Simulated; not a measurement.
# Na_i (void) in C (Fd-3m), charge 0, part 2 of 2

How does the lattice of C (Fd-3m) respond to Na_i (void) at charge 0, and which states lie at the filling edge? The model is a cell of 128 host atoms with 1 Na put in.

Plane-wave PAW DFT, PBEsol; relaxation and single points of a defect supercell.

So far. Step 2 (Relaxing the atoms, PBEsol): Among the bonds that opened: C56–C63 1.54 to 2.20 Å.

## 3. Single point

Level of this step: plane-wave PAW DFT, PBEsol; single point of a neutral defect supercell on the structure relaxed with PBEsol; PAW set soft_1.

Defect states can disperse in a cell of this size, so the energy is taken again at a 2×2×2 shifted mesh, on the relaxed structure. This run also reports how far each state near the gap is spread, and the spin density at the nuclei.

The sampling is now a 2×2×2 shifted mesh.

q0_M1.point/input.yaml reads:

```yaml
crystal:
  checkpoint: "../q0_M1.relax.run"
  host: checkpoint
basis:
  ecutwfc: 420
  xc_grid: 2
hamiltonian:
  xc: pbesol
  pseudopotentials: { kind: paw, paw: { folder: soft_1 }, xc_functional: pbe }
kpoints:
  mp_grid: { grid: [2, 2, 2], shift: [0.5, 0.5, 0.5] }
magnetization:
  spin_polarized: true
  initial_magnetization: 1
  spin_locking: { lock_magnetization: hard }
scf:
  occupations: { method: fermi_dirac, width: 0.01 }
  max_iter: 80
output:
  forces: true
  eigenvalues: true
  charged_corrections:
    epsilon: 5.87
    static_epsilon: 5.87
    defect_position: [0.1875, 0.6875, 0.6875]
  eigenstates: { localisation: true }
  populations: true
  efg: {}
  band_densities: [{ bands: [v1, v1] }, { bands: [c1, c1] }]
  write_density: true
  write_potential: true
  volumetric_format: npy
  elf: true
checkpoint:
  read: "../q0_M1.relax.run"
  write: "../q0_M1.point.run"
  compress: false
  write_wavefunctions: false
  write_every: 100000
```

Started as:

```console
$ dft run input.yaml --threads 4 --pin off --max-ram 7536MiB --backend cpu --events-out ev --progress --plain --runs-dir out
```

Numbers of over 12 decimals in the logs are rounded to 6 here.

Output:

```text
[...]
crystal.checkpoint: the structure is that of <dir>, a `relax` run, at its step 11: its result, under pbesol at a charge of 0 e; 129 atoms read, 0 with a starting moment; crystal.structure_sha256 for this input is
[...]
Crystal: 129 atoms, lattice volume = 718.100 Å³
Basis set: ecut = 420 eV, 14163 PW (Γ), exchange–correlation on 144×144×144 points (8 copies of the dense FFT grid, shifted against one another)
Bands: 390, of which v1, the nominal top of the filled ones, is band 261 counted from 1 (260 counted from 0)
Symmetry: 1 space group operations
[...]
k-points: 4 of 8 (time reversal used)
[...]
Starting moments: Σ|m| = 1 μB on 129 of 129 sites; this step starts from the density that it was given
[...]
iter 1 solved again at ethr=4.61e-6 eV; its pass at ethr=3.10e-3 eV (dr2=2.40e-2 eV) is discarded
[...]
SCF iter   6: F=-33030.913984 eV  HF=-33030.913984 eV  |F-HF|=1.26e-8  |Δ(HF+E_count)|=   8.18e-8  Δρ=1.31e-6 (↑1.31e-6 ↓1.24e-6)  dr2=3.54e-8  dr2_m=4.61e-10  M=1.000 μB ∫|m|=1.093 μB  ethr=1.92e-11  ⟨swp⟩=13.0  Hψ=19674  notcnv=0
SCF 1 converged in 6 iterations: F = -33030.913984 eV  dr2 = 3.54e-8
[...]
SCF converged after 6 iterations
Stability checked in part: among states of this total moment the steps that led to this state did not find it unstable. No probe was made; neither looks for a lower state of another moment (fixed_total_moment; see scf.lower_state_search)
Magnetization: 1.0000 μB (261.0000 up, 260.0000 down)
Absolute magnetization: 1.0943 μB (∫|ρ↑−ρ↓|, with the PAW one-centre terms)
[...]
Per-site moments (μB) at R_I (Å): [(0.00087228, 0.632734), (7.468366775627282e-5, 0.632596), (0.000213609, 0.633069), [... 126 left out ...]
Free energy (F): -33030.913984 eV
[...]
Internal energy: -33030.913984 eV  (E = F + TS)
E sigma→0 (E₀):  -33030.913984 eV
Fermi energy:    16.936479 (↑ 17.296100, ↓ 15.681814) eV
[...]
--- Forces (eV/Å), atoms counted from 1 ---
  atom   1  C      0.02234525     0.04294743     0.03750254
  atom   2  C     -0.03522465    -0.03448305    -0.03799109
  [... 21 atoms left out ...]
  atom  24  C     -0.01549569    -0.00522565    -0.02241889
  [... 5 atoms left out ...]
  atom  30  C     -0.02597799    -0.02263840    -0.02524270
  atom  31  C      0.08173418    -0.01270323     0.01116258
  atom  32  C     -0.07185710     0.00689872    -0.09147703
  [... 21 atoms left out ...]
  atom  54  C     -0.02033841    -0.00430854    -0.01638315
  atom  55  C     -0.01924302     0.12034277    -0.01939424
  [... 5 atoms left out ...]
  atom  61  C      0.01086684    -0.01574731     0.08229466
  atom  62  C     -0.09138227     0.00801497    -0.07206208
  atom  63  C      0.10610688    -0.00752821     0.10263470
  [... 65 atoms left out ...]
  atom 129  Na    -0.00054170     0.02458775     0.00355043
  max |Σ_I F_I| component: 7.71e-5 eV/Å
--- PAW observables at the nuclei: V_zz in 10²¹ V/m², potentials from the cell's mean, atoms counted from 1 ---
  [... 46 lines on atoms farther from the defect left out ...]
  atom  24  C  V_zz =    +1.850270   η = 0.1319   by run symmetry: allowed
            electrostatic potential = -419.124797 V   contact ρ = 860.550724 e/Å³   contact ρ_s (e/Å³): all electrons +0.074295, valence +0.079467
  [... 10 lines on atoms farther from the defect left out ...]
  atom  30  C  V_zz =    +1.276249   η = 0.1867   by run symmetry: allowed
[...]
atom  31  C  V_zz =    -1.495180   η = 0.4344   by run symmetry: allowed
[...]
atom  32  C  V_zz =    +1.764234   η = 0.4926   by run symmetry: allowed
[...]
atom  54  C  V_zz =    +1.849160   η = 0.1321   by run symmetry: allowed
[...]
atom  55  C  V_zz =    -2.052236   η = 0.6784   by run symmetry: allowed
[...]
atom  61  C  V_zz =    -1.494549   η = 0.4334   by run symmetry: allowed
[...]
atom  62  C  V_zz =    +1.763160   η = 0.4926   by run symmetry: allowed
[...]
atom  63  C  V_zz =    -3.801331   η = 0.5394   by run symmetry: allowed
[...]
atom 129  Na V_zz =    +1.677235   η = 0.9281   by run symmetry: allowed
[...]
--- Band table (eV; the first three rows and the last of 8) ---
[...]
[... further k-points left out ...]
--- Löwdin populations: 129 sites ---
  site symbol       q [e]    m [muB]
     0      C      3.9890     0.0019
     1      C      3.9858     0.0002
  [... 21 atoms left out ...]
    23      C      4.0393     0.0111
  [... 5 atoms left out ...]
    29      C      4.0235     0.0030
    30      C      4.0539     0.0140
    31      C      4.0260    -0.0058
  [... 21 atoms left out ...]
    53      C      4.0392     0.0111
    54      C      4.0361    -0.0006
  [... 5 atoms left out ...]
    60      C      4.0539     0.0140
    61      C      4.0259    -0.0058
    62      C      4.2081     0.3685
  [... 65 atoms left out ...]
   128     Na      8.1595    -0.0003
  spilling = 0.003329 (of n_electrons = 521.000000)
--- Band densities, each state counted as filled ---
  window                                       electrons  max residual (eV)  cut levels
  bands: [v1, v1]                    1.000000 + 1.000000             4.3e-4           0
  bands: [c1, c1]                    1.000000 + 1.000000             2.6e-4           0
```

The job ended after 4.3 min (4 threads of Arm Neoverse V1, shared host; peak memory 5.6 GiB).

In the SCF lines HF is the Harris–Foulkes energy and dr2 the Hartree energy of the density residual, in eV; the loop may stop once dr2 is under the threshold and the program's other checks hold. Hψ counts applications of the Hamiltonian.

Under PBEsol at a 2×2×2 shifted mesh the largest force component on this structure is 0.12 eV/Å, so it isn't at rest in these settings.

From eigenstates.tsv, first k-point; energies on the run's zero. The participation number counts the atoms that a state is spread over, of 129; bands count from 0.

```tsv
spin	band	energy (eV)	occupation	participation	largest share on	share
down	254	12.331	1.00	113.0	C116	0.02
down	255	12.431	1.00	124.9	C84	0.01
down	256	12.926	1.00	127.1	C56	0.01
down	257	13.137	1.00	90.5	C56	0.04
down	258	13.448	1.00	126.7	C39	0.01
down	259	14.260	1.00	11.7	C56	0.20
down	260	17.104	0.00	10.3	C63	0.22
down	261	17.853	0.00	53.4	C55	0.07
down	262	18.094	0.00	101.7	C55	0.03
down	263	18.119	0.00	106.9	C31	0.02
down	264	18.121	0.00	103.0	C61	0.03
up	255	12.424	1.00	124.6	C84	0.01
up	256	12.900	1.00	116.8	C56	0.03
up	257	13.034	1.00	76.6	C63	0.06
up	258	13.440	1.00	126.7	C39	0.01
up	259	13.924	1.00	20.7	C56	0.14
up	260	16.486	1.00	7.0	C63	0.27
up	261	17.839	0.00	52.5	C55	0.07
up	262	18.077	0.00	100.3	C30	0.03
up	263	18.096	0.00	102.6	C31	0.03
up	264	18.111	0.00	106.4	C61	0.02
up	265	18.214	0.00	116.4	C65	0.02
```

Under PBEsol at the first k-point of a 2×2×2 shifted mesh, the highest filled state is spin up, spread over 7 of 129 atoms, and the lowest empty one, 0.62 eV above it, is spin down, spread over 10 of 129 atoms.

Löwdin populations of the atoms near the centre, and their excess over far atoms of the same element, which can also hold differences between inequivalent host sites (the log counts sites from 0):

```tsv
atom	distance from the centre (Å)	electrons	excess
Na129	0.16	8.159	-
C61	1.67	4.054	0.067
C31	1.67	4.054	0.067
C55	1.78	4.036	0.049
C63	1.81	4.208	0.221
C30	1.85	4.023	0.037
C54	1.89	4.039	0.052
C24	1.89	4.039	0.052
```

The largest moments in the atoms' spheres: C63 0.16, C56 0.16, C39 0.01, Na129 0.01, C31 0.01, C61 0.01 μB.

Contact couplings A = (2/3) μ0 ge μB gN μN ρs / (2S h), for each element's most abundant magnetic isotope:

```tsv
atom	isotope	distance from the centre (Å)	contact spin density (e/Å³)	A (MHz)
C56	13C	2.01	0.742	123.6
C63	13C	1.81	0.674	112.2
C39	13C	3.94	0.145	24.1
C80	13C	4.01	0.0988	16.5
C42	13C	4.01	0.0988	16.5
C47	13C	3.90	0.0798	13.3
C24	13C	1.89	0.0743	12.4
C54	13C	1.89	0.0742	12.4
C36	13C	4.00	0.0726	12.1
C104	13C	4.00	0.0726	12.1
```

Spin density in the ac plane at fractional y = 0.688, through the centre, with atoms of Na within 0.45 Å of it.

Ten even steps from '_' (-0.08 × 1e-2 e/Å³) to '@' (4.73 × 1e-2 e/Å³), each cell a mean:
```
__________________..____________________________________
________________________________________________________
______________________________________________________..
..________..--==::________..__________________________..
....______..==@@%%--____________________________________
____________--%%@@++..__________________________________
______________::==--..__________________________________
__________..____________________________________________
________________________________________________________
________________________________________________________
________________________________________________________
________________......__________________________________
__________________....__________________________________
________________________________________________________
________________________________________________________
________________________________________________________
________________________________________________________
________________________________________________________
________________________________________________________
________________________________________________________
________________________________________________________
________________________________________________________
________________________________________________________
________________________________________________________
```
Columns run along a (10.1 Å), rows up along c (10.1 Å). Atoms in or near the plane, at fractional coordinates: Na at (0.20, 0.70).

Valence density in the ac plane at fractional y = 0.688, through the centre, with atoms of Na within 0.45 Å of it. It is the smooth field of the valence electrons, not physical close to the nuclei.

Ten steps, logarithmic in the rise over the least value, from '_' (0 e/Å³) to '@' (16 e/Å³), each cell a mean:
```
------..____..--==--::____..--==--..____..--==--..____..
..::::..______..::::..______..::::..______..::::..______
........________........................................
::....____..............::::::::......::::::::......::--
==--::......::::::......::======::....::====--::....::==
====----****--::--::..__..--====--....::--====--....::--
------==%%@@%%==::::..____..--==--..____..--==--..____..
..::::::**@@@@**::..________..::::..______..::::..______
........::++**++::________..............................
::::......::::::::..__..::::::::......::::::::......::::
==--::....::--==--::....::======::....::======::....::==
====--..__..--====--..__..--====--......--====--......--
--==--..____::--==--::____..------..____..--==--..____..
..::::..______..::::..______..::::..______..::::..______
........................................................
::::......::::::::......::::::::......::::::::......::::
====::....::====--::....::======::....::======::....::==
====--......--====--......--====--......--====--......--
--==--::____..--==--::____..--==--..____..--==--..____..
..::::..______..::::..______..::::..______..::::..______
........................................................
::::......::::::::......::::::::......::--::::......::::
==--::....::====--::....::======::....::======::....::==
====--..__..--====--......--====--......--====--......--
```
Columns run along a (10.1 Å), rows up along c (10.1 Å). Atoms in or near the plane, at fractional coordinates: Na at (0.20, 0.70).

Electrostatic potential energy in the ac plane at fractional y = 0.688, through the centre, with atoms of Na within 0.45 Å of it. With pseudopotentials it is smooth inside the atoms' cores, unlike the true potential.

Ten even steps from '_' (-17 eV) to '@' (15 eV), each cell a mean:
```
##++##%%@@@@@@**++**%%@@@@%%**==**%%@@@@%%**==**%%@@@@@@
@@@@%%@@@@@@@@@@@@%%@@@@@@@@@@%%%%@@@@@@@@@@%%%%@@@@@@@@
@@@@@@@@@@@@@@@@@@@@@@@@@@@@@@@@@@@@@@@@@@@@@@@@@@@@@@@@
%%@@@@@@@@@@@@@@@@@@@@@@%%####%%@@@@@@%%####%%@@@@@@%%##
--**%%%%%%%%@@@@@@@@@@@@%%==::++%%@@@@%%==::++%%@@@@##==
::==**++..::**%%@@@@@@@@@@**....**@@@@%%++....**@@@@%%++
##**##==______++%%@@@@@@@@@@**++**%%@@@@%%**==**%%@@@@%%
@@%%%%##..____..##@@@@@@@@@@@@%%%%@@@@@@@@@@%%%%@@@@@@@@
@@@@@@%%##::__::##@@@@@@@@@@@@@@@@@@@@@@@@@@@@@@@@@@@@@@
##%%@@@@%%%%****%%@@@@@@%%####%%@@@@@@%%####%%@@@@@@%%##
::++%%@@@@%%**==**%%@@@@%%++::++%%@@@@%%==::++%%@@@@%%==
__..**@@@@@@**::::##@@@@@@**....**@@@@%%**....**@@@@%%**
**==**%%@@@@%%**==**%%@@@@%%**++**%%@@@@%%**==**%%@@@@%%
@@%%%%@@@@@@@@@@%%%%@@@@@@@@@@%%%%@@@@@@@@@@%%%%@@@@@@@@
@@@@@@@@@@@@@@@@@@@@@@@@@@@@@@@@@@@@@@@@@@@@@@@@@@@@@@@@
%%%%@@@@@@%%##%%%%@@@@@@%%##%%%%@@@@@@%%####%%@@@@@@%%##
..++%%@@@@%%==::++%%@@@@%%==::++%%@@@@%%==..++%%@@@@%%==
....**@@@@@@++....**@@@@%%**..__**@@@@%%**....**@@@@@@**
**==**%%@@@@%%**==**%%@@@@%%**==**%%@@@@%%**==**%%@@@@%%
@@%%%%@@@@@@@@@@%%%%@@@@@@@@@@%%%%@@@@@@@@@@%%%%@@@@@@@@
@@@@@@@@@@@@@@@@@@@@@@@@@@@@@@@@@@@@@@@@@@@@@@@@@@@@@@@@
##%%@@@@@@%%####%%@@@@@@%%####%%@@@@@@%%####%%@@@@@@%%##
::++%%@@@@%%==::++%%@@@@%%==::++%%@@@@%%==..++%%@@@@%%++
....**@@@@@@**....**@@@@%%++..__**@@@@%%++....**@@@@@@**
```
Columns run along a (10.1 Å; values clipped at the 3rd and 97th percentile), rows up along c (10.1 Å). Atoms in or near the plane, at fractional coordinates: Na at (0.20, 0.70).

From the caveats of place-levels on the PBEsol run of this state at a 2×2×2 shifted mesh, each cut to its opening words:

- charge 0 (1 μB): the far atoms show a dipole or second moment of the defect's charge, for which the correction takes or leaves out 0.053 eV: further moments aren't read, and [...]

## 4. Summary of results

```yaml
charge: 0
total_moment: 1.00 μB, locked in the input
energy_gained_in_the_first_finished_relaxation_of_this_state_as_set_up: 13.10 eV, from the start as set up
largest_displacement_from_the_places_given_at_the_start: 0.37 Å
neighbours_of_na129: C 1.72, C 1.72, C 1.76, C 1.76, C 1.86, C 1.91, C 1.91, C 1.91, C 1.92 Å
highest_filled_state_at_the_first_k_point: spin up, spread over 7 of 129 atoms
lowest_empty_state_at_the_first_k_point: 0.62 eV above it, spin down, spread over 10 of 129 atoms
largest_contact_hyperfine_coupling: 124 MHz (13C, C56)
```

In words: At charge 0 the cell relaxes by 13.10 eV from its start (a figure that depends in part on that start) in its first finished relaxation; after the last one (PBEsol) atoms stand up to 0.37 Å from the places given at the start; at the first k-point the highest filled state is spread over 7 of 129 atoms and the lowest empty one lies 0.62 eV above it. place-levels (PBEsol) holds charge 0 at 1 μB, and puts (+1/0) at 3.33 eV above the valence top, with a gap of 4.02 eV. The energy fell by 13.102 eV from the randomly displaced start; against the sites as typed, C63 ends farthest off, by 0.37 Å, once the mean shift is taken out. What this leaves open: PBEsol makes the gap too small and tends to spread out bound carriers; force components of up to 0.12 eV/Å remain in a run at the final settings.

[Logs are printed without paths, hosts, clocks, repeated set-up lines and the standing remarks that a program may print on its own settings, such as how far it seeks lower states.]

[Hosts, paths, dates, database ids (printed as entryN), source tags and the programs' standing remarks are cut or masked in the printed files.]

[A defect's name tells the site on which it was built; relaxed atoms can leave that site.]

[For some hosts the program warned that the k-mesh of the response run may be too coarse for force constants and the static dielectric constant; such warnings are not shown here.]
